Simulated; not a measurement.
**Charge state 0 of V_Ca-H in CaO (Fm-3m)**

One charge state (0) of a complex in CaO (Fm-3m), run in a cell of 54 host atoms with 1 Ca taken out and 1 H put in.

Calculated with an electronic-structure code; plane-wave PAW DFT, r2SCAN; relaxation and single points of a defect supercell.

### Step 1. Starting point

The cell holds 54 atoms: 26 Ca, 27 O and 1 H. Its edges and angles: a = 10.173 Å, b = 10.173 Å, c = 10.173 Å, α = 60.0°, β = 60.0°, γ = 60.0°. It derives from CaO (space group Fm-3m). Nearest the centre at fractional (0.667, 0.667, 0.333): H54 at 1.40 Å, O28 at 2.40 Å, O44 at 2.40 Å, O32 at 2.40 Å, O34 at 2.40 Å, O46 at 2.40 Å, O50 at 2.40 Å, Ca21 at 3.39 Å.

The host's dielectric constants go in as inputs: 3.85 for the electrons alone, 16.67 with the ions, computed on the host (DFPT, PBEsol, on the r2SCAN cell), and a cell off the functional's own equilibrium shifts the ionic part.

The cell's shortest repeat is 10.2 Å.

Spin is on, and the cell's moment is fixed at 1 μB.

### Step 2. Geometry, r2SCAN

Random displacements of about 0.05 Å break the site symmetry at the start, so that the relaxation can reach a distorted minimum if there is one. Forces are taken at one point at (¼, ¼, ¼). The electron count is odd, so at least one spin is unpaired; this run locks the moment at 1 μB.

q0_M1.relax/input.yaml

```yaml
crystal:
  lattice:
    - [0.0, 7.19307716, 7.19307716]
    - [7.19307716, 0.0, 7.19307716]
    - [7.19307716, 7.19307716, 0.0]
  atoms:
    - { symbol: Ca, position: [0.0, 0.0, 0.0] }
    - { symbol: O, position: [0.16666667, 0.16666667, 0.16666667] }
    - { symbol: Ca, position: [0.0, 0.0, 0.33333333] }
    - { symbol: O, position: [0.16666667, 0.16666667, 0.5] }
    - { symbol: Ca, position: [0.0, 0.0, 0.66666667] }
    - { symbol: O, position: [0.16666667, 0.16666667, 0.83333333] }
    - { symbol: Ca, position: [0.0, 0.33333333, 0.0] }
    - { symbol: O, position: [0.16666667, 0.5, 0.16666667] }
    - { symbol: Ca, position: [0.0, 0.33333333, 0.33333333] }
    - { symbol: O, position: [0.16666667, 0.5, 0.5] }
    - { symbol: Ca, position: [0.0, 0.33333333, 0.66666667] }
    - { symbol: O, position: [0.16666667, 0.5, 0.83333333] }
    - { symbol: Ca, position: [0.0, 0.66666667, 0.0] }
    - { symbol: O, position: [0.16666667, 0.83333333, 0.16666667] }
    - { symbol: Ca, position: [0.0, 0.66666667, 0.33333333] }
    - { symbol: O, position: [0.16666667, 0.83333333, 0.5] }
    - { symbol: Ca, position: [0.0, 0.66666667, 0.66666667] }
    - { symbol: O, position: [0.16666667, 0.83333333, 0.83333333] }
    - { symbol: Ca, position: [0.33333333, 0.0, 0.0] }
    - { symbol: O, position: [0.5, 0.16666667, 0.16666667] }
    - { symbol: Ca, position: [0.33333333, 0.0, 0.33333333] }
    - { symbol: O, position: [0.5, 0.16666667, 0.5] }
    - { symbol: Ca, position: [0.33333333, 0.0, 0.66666667] }
    - { symbol: O, position: [0.5, 0.16666667, 0.83333333] }
    - { symbol: Ca, position: [0.33333333, 0.33333333, 0.0] }
    - { symbol: O, position: [0.5, 0.5, 0.16666667] }
    - { symbol: Ca, position: [0.33333333, 0.33333333, 0.33333333] }
    - { symbol: O, position: [0.5, 0.5, 0.5] }
    - { symbol: Ca, position: [0.33333333, 0.33333333, 0.66666667] }
    - { symbol: O, position: [0.5, 0.5, 0.83333333] }
    - { symbol: Ca, position: [0.33333333, 0.66666667, 0.0] }
    - { symbol: O, position: [0.5, 0.83333333, 0.16666667] }
    - { symbol: Ca, position: [0.33333333, 0.66666667, 0.33333333] }
    - { symbol: O, position: [0.5, 0.83333333, 0.5] }
    - { symbol: Ca, position: [0.33333333, 0.66666667, 0.66666667] }
    - { symbol: O, position: [0.5, 0.83333333, 0.83333333] }
    - { symbol: Ca, position: [0.66666667, 0.0, 0.0] }
    - { symbol: O, position: [0.83333333, 0.16666667, 0.16666667] }
    - { symbol: Ca, position: [0.66666667, 0.0, 0.33333333] }
    - { symbol: O, position: [0.83333333, 0.16666667, 0.5] }
    - { symbol: Ca, position: [0.66666667, 0.0, 0.66666667] }
    - { symbol: O, position: [0.83333333, 0.16666667, 0.83333333] }
    - { symbol: Ca, position: [0.66666667, 0.33333333, 0.0] }
    - { symbol: O, position: [0.83333333, 0.5, 0.16666667] }
    - { symbol: Ca, position: [0.66666667, 0.33333333, 0.33333333] }
    - { symbol: O, position: [0.83333333, 0.5, 0.5] }
    - { symbol: Ca, position: [0.66666667, 0.33333333, 0.66666667] }
    - { symbol: O, position: [0.83333333, 0.5, 0.83333333] }
    - { symbol: Ca, position: [0.66666667, 0.66666667, 0.0] }
    - { symbol: O, position: [0.83333333, 0.83333333, 0.16666667] }
    - { symbol: O, position: [0.83333333, 0.83333333, 0.5] }
    - { symbol: Ca, position: [0.66666667, 0.66666667, 0.66666667] }
    - { symbol: O, position: [0.83333333, 0.83333333, 0.83333333] }
    - { symbol: H, position: [0.569342, 0.569342, 0.430658] }
  host:
    repeats: [3, 3, 3]
    atoms:
      - { symbol: Ca, position: [0.0, 0.0, 0.0] }
      - { symbol: O, position: [0.5, 0.5, 0.5] }
basis:
  ecutwfc: 500
  xc_grid: 2
hamiltonian:
  xc: r2scan
  pseudopotentials: { kind: paw, paw: { folder: soft_1 } }
kpoints:
  mp_grid: { grid: [1, 1, 1], shift: [0.25, 0.25, 0.25] }
magnetization:
  spin_polarized: true
  initial_magnetization: 1
  spin_locking: { lock_magnetization: hard }
scf:
  occupations: { method: fixed }
  max_iter: 60
output:
  forces: true
  charged_corrections:
    epsilon: 3.85
    static_epsilon: 16.67
    defect_position: [0.666667, 0.666667, 0.333333]
relax:
  f_tol: 0.02
  max_steps: 80
  random_displacement: { amplitude: 0.05, seed: 3564 }
checkpoint:
  write: "../q0_M1.relax.run"
  compress: false
  write_wavefunctions: true
  write_every: 100000
```

Run with:

```bash
> dft run input.yaml --threads 4 --pin off --max-ram 15073MiB --backend cpu --events-out ev --progress --plain --runs-dir out
```

Numbers of over 12 decimals in the logs are rounded to 6 here.

The program printed:

```text
[... repeated set-up lines and file paths are left out, and long positions are rounded to six places ...]
Warning: This run holds its total moment fixed (magnetization.spin_locking.lock_magnetization: hard) and mixes its density by anderson or broyden (scf.mixing.algorithm, typed or taken by auto). [...]
Engine: dft, aarch64-unknown-linux-gnu
Pseudopotentials: kind: paw
Pseudopotential: Ca, paw, valence charge 10, recommended cutoff 500 eV (meta_gga), soft_1/Ca.paw
Pseudopotential: O, paw, valence charge 6, recommended cutoff 500 eV (meta_gga), soft_1/O.paw
Pseudopotential: H, paw, valence charge 1, recommended cutoff 500 eV (meta_gga), soft_1/H.paw
Functional definition: r2SCAN
  parameter k0 = 0.174
  parameter k1 = 0.065
  parameter a1 = 4.9479
  exchange = r2scan_x(k0 = k0, k1 = k1, a1 = a1)
  correlation = r2scan_c
Crystal: 54 atoms, lattice volume = 744.345 Å³
Basis set: ecut = 500 eV, 18883 PW (Γ), exchange–correlation on 150×150×150 points (8 copies of the dense FFT grid, shifted against one another)
Bands: 266, of which v1, the nominal top of the filled ones, is band 212 counted from 1 (211 counted from 0)
Symmetry: 1 space group operations
k-points: 1
Non-local potential: Ca, projectors of the file, l = 0: 3, l = 1: 2, l = 2: 2
Non-local potential: O, projectors of the file, l = 0: 2, l = 1: 2, l = 2: 1
Non-local potential: H, projectors of the file, l = 0: 2, l = 1: 1
PAW form: soft (Blöchl's): semilocal exchange-correlation on the pseudo side does not see the compensation charge
PAW frozen core: Ca, regenerated for the run's functional (the file was generated under x = pbe(κ = 0.804, μ = 0.219515), c = pbe(β = 0.066725))
PAW frozen core: O, regenerated for the run's functional (the file was generated under x = pbe(κ = 0.804, μ = 0.219515), c = pbe(β = 0.066725))
PAW one-centre angular grid: Ca, 302 points (default); XC on 160 Gauss nodes
PAW one-centre angular grid: O, 302 points (default); XC on 160 Gauss nodes
PAW one-centre angular grid: H, 302 points (default); XC on 160 Gauss nodes
Initial density: superposition of atomic densities (chi_scale 0.1, normalization cell, long waves kept (reshape's long-wave potential 0.26 eV rms))
Starting moments: Σ|m| = 1 μB on 54 of 54 sites
Initial wavefunctions: pseudopotential atomic-orbital guess
Functional: x = r2scan, c = r2scan; τ floored in thin density (d = 2e-4 eV/Å³)
SCF iter   1: F=—  HF=-62834.438524 eV  |F-HF|=—  |Δ(HF+E_count)|=         —  Δρ=4.80e-2 (↑4.32e-2 ↓4.80e-2)  dr2=6.38e1  dr2_τ=3.67e-1  dr2_m=3.89e-1  M=1.000 μB ∫|m|=1.084 μB  β_m=1.20  ethr=3.10e-3  ⟨swp⟩=5.0  Hψ=1632  notcnv=0  defer=108
preconditioner: auto → Resta (q_TF=auto, 2.483 Å⁻¹)  ε∞=3.1  [insulator: Δε(μ)=0.191 eV  Ē_g=18.261 eV  n_scr=180 (ndim 8)  ℏωp=26.2 eV  f_vac=0.000  ε∞_Penn≈3.1]
[...]
SCF iter   8: F=—  HF=-62826.779559 eV  |F-HF|=—  |Δ(HF+E_count)|=   2.18e-2  Δρ=1.08e-2 (↑2.68e-3 ↓1.08e-2)  dr2=1.42e0  dr2_τ=1.85e-2  dr2_m=1.73e-1  M=1.000 μB ∫|m|=1.257 μB  β_m=1.20  ethr=4.42e-4  ⟨swp⟩=1.0  Hψ=566  notcnv=0  defer=104  κ⁻¹=3.5e-4(r=7)
SCF iter   9: F=—  HF=-62826.709644 eV  |F-HF|=—  |Δ(HF+E_count)|=   6.99e-2  Δρ=7.65e-3 (↑2.22e-3 ↓7.65e-3)  dr2=6.97e-1  dr2_τ=1.06e-2  dr2_m=9.34e-2  M=1.000 μB ∫|m|=1.236 μB  β_m=1.20  ethr=3.35e-4  ⟨swp⟩=3.5  Hψ=610  notcnv=0  defer=105  κ⁻¹=1.2e-4(r=8)
SCF iter  10: F=—  HF=-62826.773108 eV  |F-HF|=—  |Δ(HF+E_count)|=   6.35e-2  Δρ=1.55e-2 (↑1.45e-3 ↓1.55e-2)  dr2=2.61e0  dr2_τ=4.00e-2  dr2_m=4.10e-1  M=1.000 μB ∫|m|=1.281 μB  β_m=1.20  ethr=1.65e-4  ⟨swp⟩=3.0  Hψ=621  notcnv=0  defer=105  κ⁻¹=1.0e-4(r=8)
[...]
SCF iter  52: F=—  HF=-62826.720271 eV  |F-HF|=—  |Δ(HF+E_count)|=   4.62e-5  Δρ=3.09e-3 (↑2.13e-5 ↓3.09e-3)  dr2=1.00e-1  dr2_τ=1.48e-3  dr2_m=1.62e-2  M=1.000 μB ∫|m|=1.202 μB  β_m=1.20  ethr=1.96e-5  ⟨swp⟩=1.5  Hψ=433  notcnv=0  defer=101  κ⁻¹=2.7e-6(r=7)
SCF iter  53: F=—  HF=-62826.720284 eV  |F-HF|=—  |Δ(HF+E_count)|=   1.27e-5  Δρ=5.20e-3 (↑2.39e-5 ↓5.20e-3)  dr2=2.84e-1  dr2_τ=4.13e-3  dr2_m=4.61e-2  M=1.000 μB ∫|m|=1.204 μB  β_m=1.20  ethr=1.96e-5  ⟨swp⟩=1.5  Hψ=433  notcnv=0  defer=101
Mixer restart at iter 53: flushing history
SCF iter  54: F=—  HF=-62826.704376 eV  |F-HF|=—  |Δ(HF+E_count)|=   1.59e-2  Δρ=9.25e-3 (↑1.47e-3 ↓9.25e-3)  dr2=7.13e-1  dr2_τ=1.98e-2  dr2_m=1.77e-1  M=1.000 μB ∫|m|=1.235 μB  β_m=1.20  ethr=1.96e-5  ⟨swp⟩=5.0  Hψ=797  notcnv=0  defer=105  κ⁻¹=1.0e0(r=1)
SCF iter  55: F=—  HF=-62826.731395 eV  |F-HF|=—  |Δ(HF+E_count)|=   2.70e-2  Δρ=6.98e-3 (↑5.29e-4 ↓6.98e-3)  dr2=5.30e-1  dr2_τ=8.28e-3  dr2_m=8.38e-2  M=1.000 μB ∫|m|=1.235 μB  β_m=1.20  ethr=1.96e-5  ⟨swp⟩=2.5  Hψ=759  notcnv=0  defer=105  κ⁻¹=1.1e-2(r=2)
SCF iter  56: F=—  HF=-62826.727750 eV  |F-HF|=—  |Δ(HF+E_count)|=   3.65e-3  Δρ=1.07e-2 (↑2.80e-4 ↓1.07e-2)  dr2=1.27e0  dr2_τ=1.90e-2  dr2_m=1.96e-1  M=1.000 μB ∫|m|=1.241 μB  β_m=1.20  ethr=1.96e-5  ⟨swp⟩=3.0  Hψ=630  notcnv=0  defer=105  κ⁻¹=4.0e-3(r=3)
SCF iter  57: F=—  HF=-62826.723415 eV  |F-HF|=—  |Δ(HF+E_count)|=   4.34e-3  Δρ=4.07e-3 (↑1.88e-4 ↓4.07e-3)  dr2=1.76e-1  dr2_τ=2.63e-3  dr2_m=2.85e-2  M=1.000 μB ∫|m|=1.207 μB  β_m=1.20  ethr=1.96e-5  ⟨swp⟩=2.0  Hψ=438  notcnv=0  defer=103  κ⁻¹=7.8e-4(r=4)
SCF iter  58: F=—  HF=-62826.724495 eV  |F-HF|=—  |Δ(HF+E_count)|=   1.08e-3  Δρ=3.85e-3 (↑1.90e-4 ↓3.85e-3)  dr2=1.59e-1  dr2_τ=2.35e-3  dr2_m=2.53e-2  M=1.000 μB ∫|m|=1.207 μB  β_m=1.20  ethr=1.96e-5  ⟨swp⟩=1.0  Hψ=972  notcnv=0  κ⁻¹=6.3e-6(r=5)
SCF iter  59: F=—  HF=-62826.723786 eV  |F-HF|=—  |Δ(HF+E_count)|=   7.09e-4  Δρ=2.33e-3 (↑1.76e-4 ↓2.33e-3)  dr2=5.82e-2  dr2_τ=8.35e-4  dr2_m=9.03e-3  M=1.000 μB ∫|m|=1.201 μB  β_m=1.20  ethr=1.96e-5  ⟨swp⟩=1.0  Hψ=972  notcnv=0  κ⁻¹=6.3e-6(r=6)
SCF iter  60: F=—  HF=-62826.723948 eV  |F-HF|=—  |Δ(HF+E_count)|=   1.62e-4  Δρ=3.48e-3 (↑1.61e-4 ↓3.48e-3)  dr2=1.32e-1  dr2_τ=1.91e-3  dr2_m=2.05e-2  M=1.000 μB ∫|m|=1.205 μB  β_m=1.20  ethr=1.38e-5  ⟨swp⟩=1.0  Hψ=972  notcnv=0  κ⁻¹=7.2e-7(r=7)
Error: did not converge after 60 iterations: dr2 = 1.32e-1 (threshold 1.00e-5), under the density mixer `broyden`, which `scf.mixing.algorithm: auto` chose by the deck's other keys (type `scf.mixing.algorithm: broyden` to keep it); [...]
```

Run time: 2 min. Hardware: 4 threads of Arm Neoverse V2, shared host; peak memory 2.6 GiB.

Residual by cycle:

cycle, log10 residual and a bar from the least value:
```
        1        1.8 ##############################
        6        0.6 ################
       12       -0.5 ####
       17       -0.5 ####
       22       -0.4 #####
       28        0.1 ###########
       33       -0.5 ####
       39       -0.4 #####
       44       -0.4 #####
       49       -0.1 ########
       55       -0.3 #######
       60       -0.9
```

The run stopped without converging, so none of its numbers is a property of the system.

After 60 cycles the residual stands at 0.13, against 0.43 at cycle 31 and a least value of 0.058. The cap of 60 cycles in the input ended the loop.

The program's message: “Error: did not converge after 60 iterations: dr2 = 1.32e-1 (threshold 1.00e-5), under the density mixer `broyden`, which `scf.mixing.algorithm: auto` chose by the deck's other keys (type `scf.mixing.a …”

### Step 3. Relaxation

Random displacements of about 0.05 Å break the site symmetry at the start, so that the relaxation can reach a distorted minimum if there is one. Forces are taken at one point at (¼, ¼, ¼). The electron count is odd, so at least one spin is unpaired; this run locks the moment at 1 μB.

Run again with a Fermi–Dirac width of 0.01 eV in place of fixed occupations.

q0_M1.relax_smeared/input.yaml, as its differences from q0_M1.relax/input.yaml of step 2:

```diff
@@ -78,3 +78,3 @@
 scf:
-  occupations: { method: fixed }
+  occupations: { method: fermi_dirac, width: 0.01 }
   max_iter: 60
@@ -91,3 +91,3 @@
 checkpoint:
-  write: "../q0_M1.relax.run"
+  write: "../q0_M1.relax_smeared.run"
   compress: false
```

The program printed:

```text
[...]
Crystal: 54 atoms, lattice volume = 744.345 Å³
Basis set: ecut = 500 eV, 18883 PW (Γ), exchange–correlation on 150×150×150 points (8 copies of the dense FFT grid, shifted against one another)
Bands: 266, of which v1, the nominal top of the filled ones, is band 212 counted from 1 (211 counted from 0)
Symmetry: 1 space group operations
k-points: 1
[...]
Starting moments: Σ|m| = 1 μB on 54 of 54 sites
[...]
SCF iter   1: F=—  HF=-62834.444077 eV  |F-HF|=—  |Δ(HF+E_count)|=         —  Δρ=4.80e-2 (↑4.32e-2 ↓4.80e-2)  dr2=6.41e1  dr2_τ=3.68e-1  dr2_m=3.87e-1  M=1.000 μB ∫|m|=1.084 μB  β_m=1.20  ethr=3.10e-3  ⟨swp⟩=10.0  Hψ=2752  notcnv=0  defer=69
[...]
SCF iter  23: F=-62826.733276 eV  HF=-62826.733276 eV  |F-HF|=7.63e-8  |Δ(HF+E_count)|=   1.36e-7  Δρ=3.38e-6 (↑1.82e-6 ↓3.38e-6)  dr2=1.66e-7  dr2_τ=3.06e-9  dr2_m=1.49e-8  M=1.000 μB ∫|m|=1.187 μB  ethr=2.36e-9  ⟨swp⟩=3.0  Hψ=1119  notcnv=0
SCF 1 converged in 23 iterations: F = -62826.733276 eV  dr2 = 1.66e-7
[...]
relax step   1: F+E_penalty+E_count = -62826.73327608 eV  Δ(F+E_penalty+E_count) = +0.000e0 eV  max|allowed force component| = 2.125e0 eV/Å  Δτ_max = 0.0000 Å  (23 SCF iters, dr2 threshold 1.00e-5 eV, accepted)
[... the SCF cycles and remarks between the steps are left out from here to the last step ...]
relax step   2: F+E_penalty+E_count = -62827.72536686 eV  Δ(F+E_penalty+E_count) = -9.921e-1 eV  max|allowed force component| = 1.156e0 eV/Å  Δτ_max = 0.1948 Å  (21 SCF iters, dr2 threshold 1.00e-4 eV, accepted)
relax step   3: F+E_penalty+E_count = -62827.95563987 eV  Δ(F+E_penalty+E_count) = -2.303e-1 eV  max|allowed force component| = 3.102e-1 eV/Å  Δτ_max = 0.0739 Å  (11 SCF iters, dr2 threshold 8.36e-5 eV, accepted)
relax step   4: F+E_penalty+E_count = -62827.96438190 eV  Δ(F+E_penalty+E_count) = -8.742e-3 eV  max|allowed force component| = 2.597e-1 eV/Å  Δτ_max = 0.0518 Å  (10 SCF iters, dr2 threshold 6.93e-6 eV, accepted)
relax step   5: F+E_penalty+E_count = -62827.96711065 eV  Δ(F+E_penalty+E_count) = -2.729e-3 eV  max|allowed force component| = 1.804e-2 eV/Å  Δτ_max = 0.0275 Å  (10 SCF iters, dr2 threshold 4.85e-6 eV, accepted)
iter 1 solved again at ethr=3.53e-11 eV; its pass at ethr=3.10e-3 eV (dr2=1.49e-7 eV) is discarded
[...]
SCF iter   2: F=-62827.967111 eV  HF=-62827.967111 eV  |F-HF|=2.81e-8  |Δ(HF+E_count)|=   1.54e-8  Δρ=1.86e-6 (↑1.86e-6 ↓1.86e-6)  dr2=7.98e-8  dr2_τ=1.10e-9  dr2_m=3.09e-10  M=1.000 μB ∫|m|=1.233 μB  ethr=2.36e-11  ⟨swp⟩=2.0  Hψ=1207  notcnv=0
SCF 6 converged in 2 iterations: F = -62827.967111 eV  dr2 = 7.98e-8
relax step   6: F+E_penalty+E_count = -62827.96711067 eV  Δ(F+E_penalty+E_count) = -2.093e-8 eV  max|allowed force component| = 1.805e-2 eV/Å  Δτ_max = 0.0000 Å  (2 SCF iters, accepted)
NSCF: frozen V_eff on 1 k-points
the band table was solved once a step of the walk had ended and its energy, with any forces and stress, was formed, with the checks that follow a solve (2313 applications of the Hamiltonian). They found nothing against the state; [...]
[...]
SCF iter   2: F=-62827.967111 eV  HF=-62827.967111 eV  |F-HF|=1.98e-8  |Δ(HF+E_count)|=   1.35e-8  Δρ=1.36e-6 (↑1.35e-6 ↓1.36e-6)  dr2=4.94e-8  dr2_τ=5.34e-10  dr2_m=1.09e-10  M=1.000 μB ∫|m|=1.233 μB  ethr=1.90e-11  ⟨swp⟩=3.0  Hψ=965  notcnv=0
SCF 7 converged in 2 iterations: F = -62827.967111 eV  dr2 = 4.94e-8
[...]
SCF converged after 2 iterations
Stability not checked: this state was not tested for a lower state beside it, because the mixer in use, unlike msr1, does not test its closes by its own steps (another_mixer; see scf.mixing.algorithm and scf.lower_state_search)
Magnetization: 1.0000 μB (212.0000 up, 211.0000 down)
Absolute magnetization: 1.2354 μB (∫|ρ↑−ρ↓|, with the PAW one-centre terms)
[...]
Per-site moments (μB) at R_I (Å): [(-0.0010147, 0.923962), (0.056957, 0.987640), (-0.000744741, 0.987214), [... 51 left out ...]
Free energy (F): -62827.967111 eV
[...]
Internal energy: -62827.965185 eV  (E = F + TS)
E sigma→0 (E₀):  -62827.966148 eV
Entropy (-TS):   -0.001926 eV (-0.036 meV/atom)
Fermi energy:    7.081317 (↑ 9.418665, ↓ 7.081306) eV
[...]
--- Forces (eV/Å), atoms counted from 1 ---
  atom   1  Ca     0.00078754    -0.00325625     0.01203695
  atom   2  O      0.00379115     0.00306226    -0.00188422
  [... 25 atoms left out ...]
  atom  28  O     -0.00175462     0.00082267    -0.00191252
  [... 3 atoms left out ...]
  atom  32  O      0.00059049     0.00776202    -0.00119025
  atom  33  Ca     0.00068856    -0.00743278    -0.00213941
  atom  34  O     -0.01068292    -0.00220407    -0.00020318
  atom  35  Ca     0.01650179     0.00262959    -0.00039951
  [... 8 atoms left out ...]
  atom  44  O      0.00999286     0.00116464    -0.00531226
  atom  45  Ca    -0.01814958     0.00361336     0.00055964
  atom  46  O     -0.00239616    -0.00890564    -0.00220248
  [... 3 atoms left out ...]
  atom  50  O      0.00361810     0.00125603     0.00551690
  [... 3 atoms left out ...]
  atom  54  H     -0.00287317     0.00129637     0.00171763
  max |Σ_I F_I| component: 4.04e-2 eV/Å
--- Band table (eV) ---
[...]
--- Relaxed structure (6 steps of the walk, 6 accepted, 0 SCFs on fresh bases) ---
  F+E_penalty+E_count = -62827.96711067 eV   max|allowed force component| = 1.805e-2 eV/Å
  atoms:
    - { symbol: Ca, position: [0.001443, 0.000239, -0.000455] }
    - { symbol: O, position: [0.167097, 0.165935, 0.166877] }
    [... 25 atoms left out ...]
    - { symbol: O, position: [0.505140, 0.504209, 0.495750] }
    [... 3 atoms left out ...]
    - { symbol: O, position: [0.487200, 0.842333, 0.157797] }
    - { symbol: Ca, position: [0.329584, 0.672757, 0.327281] }
    - { symbol: O, position: [0.487474, 0.842515, 0.513251] }
    - { symbol: Ca, position: [0.329549, 0.672719, 0.671260] }
    [... 8 atoms left out ...]
    - { symbol: O, position: [0.843480, 0.486135, 0.157719] }
    - { symbol: Ca, position: [0.673772, 0.328626, 0.327355] }
    - { symbol: O, position: [0.843593, 0.486469, 0.513208] }
    [... 3 atoms left out ...]
    - { symbol: O, position: [0.845708, 0.844576, 0.155398] }
    [... 3 atoms left out ...]
    - { symbol: H, position: [0.572595, 0.572054, 0.428254] }
```

Elapsed: 4.8 min, on 4 threads; peak memory 3.1 GiB.

Relaxation path:

| step | energy less that of the first step (eV) | largest force component (eV/Å) |
| --- | --- | --- |
| 1 | 0.0000 | 2.1250 |
| 2 | -0.9921 | 1.1565 |
| 3 | -1.2224 | 0.3102 |
| 4 | -1.2311 | 0.2597 |
| 5 | -1.2338 | 0.0180 |
| 6 | -1.2338 | 0.0181 |

The atoms that moved most (Å, from the sites as typed, ahead of the random displacement, the mean shift of all atoms taken out):

| atom | dx | dy | dz | length |
| --- | --- | --- | --- | --- |
| O50 | 0.001 | 0.001 | 0.167 | 0.167 |
| O44 | -0.163 | 0.002 | -0.029 | 0.166 |
| O32 | 0.002 | -0.163 | -0.030 | 0.166 |
| O34 | 0.162 | -0.002 | -0.026 | 0.164 |
| O46 | -0.002 | 0.162 | -0.026 | 0.164 |
| Ca13 | 0.069 | 0.001 | -0.059 | 0.091 |
| Ca37 | 0.001 | 0.068 | -0.058 | 0.090 |
| Ca15 | 0.000 | -0.068 | -0.057 | 0.089 |

The largest force component ends at 0.0181 eV/Å, within the tolerance of 0.02 eV/Å. The energy fell by 1.23 eV, counted from the randomly displaced start.

The atoms nearest to the centre after the run:

| atom | distance (Å) |
| --- | --- |
| H54 | 1.357 |
| O28 | 2.330 |
| O32 | 2.554 |
| O34 | 2.559 |
| O44 | 2.562 |
| O46 | 2.567 |
| O50 | 2.568 |
| Ca37 | 3.298 |
| Ca13 | 3.302 |
| Ca39 | 3.304 |
| Ca15 | 3.309 |
| Ca21 | 3.329 |
| Ca49 | 3.331 |
| Ca52 | 3.338 |
| Ca9 | 3.340 |

Neighbours of the added atoms: H54: O28 0.97, Ca35 2.68, Ca33 2.68 Å.

[end of part 1 of 2]

[Logs are printed without paths, hosts, clocks, repeated set-up lines and the standing remarks that a program may print on its own settings, such as how far it seeks lower states.]

[Hosts, paths, dates, database ids (printed as entryN), source tags and the programs' standing remarks are cut or masked in the printed files.]

[A defect's name tells the site on which it was built; relaxed atoms can leave that site.]

[For some hosts the program warned that the k-mesh of the response run may be too coarse for force constants and the static dielectric constant; such warnings are not shown here.]
